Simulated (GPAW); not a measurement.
Entries from a set of simulations; values are calculated unless marked as measured.

```cif
data_cdcl2
_symmetry_space_group_name_H-M 'R-3m:H'
_symmetry_Int_Tables_number 166
_cell_length_a 3.8500
_cell_length_b 3.8500
_cell_length_c 17.4600
_cell_angle_alpha 90.000
_cell_angle_beta 90.000
_cell_angle_gamma 120.000
_cell_volume 224.13
loop_
_atom_site_label
_atom_site_type_symbol
_atom_site_symmetry_multiplicity
_atom_site_Wyckoff_symbol
_atom_site_fract_x
_atom_site_fract_y
_atom_site_fract_z
_atom_site_occupancy
Cd1 Cd 3 a 0.00000 0.00000 0.00000 1
Cl1 Cl 6 c 0.33333 0.66667 0.91667 1
_calc_subject 'CdCl2 (R-3m): G0W0 with GPAW, start to end'
_calc_method 'DFT, LDA, plane waves, PAW (and 1 further level or step)'
_calc_program 'GPAW 26.7.0'
_calc_settings_of_one_run 'cutoff 450 eV, GPAW PAW setups 1.2.1 data release, 4×4×4 k-mesh, nbands 261'
_calc_cost '3 runs, 2 min in all on 4 MPI ranks of Arm Neoverse V1, shared host (the runs of this entry)'
_calc_notes 'The database entry behind the starting cell has ideal inner coordinates that were not refined. The cell and positions come from the Crystallography Open Database and are kept as given unless a step says otherwise. Limits: no spin-orbit coupling. Bands and cutoff are finite, so the gap is not at the basis limit. The miss can reach some tenths of an eV and take either sign; the mesh is an error of its own.'
_calc_lda_gap '3.07 eV, indirect'
_calc_g0w0_gap_on_the_mesh '5.11 eV'
_calc_gw_settings '4×4×4 mesh, 116 bands, screening to 78 eV, Godby-Needs plasmon pole'
_calc_known_limits 'not at the basis limit; d shell near the gap, gap tends to lie low; no spin-orbit coupling'
```

[Paths, hosts, dates, memory and timing lines, banners, echoed tables and standing remarks are left out of the program output.]

[Logs are printed without paths, hosts, clocks, repeated set-up lines and the standing remarks that a program may print on its own settings, such as how far it seeks lower states.]

[Runs of the session that timed out or met a known fault of the program may be left out.]

[Hosts, paths, dates, database ids (printed as entryN), source tags and the programs' standing remarks are cut or masked in the printed files.]
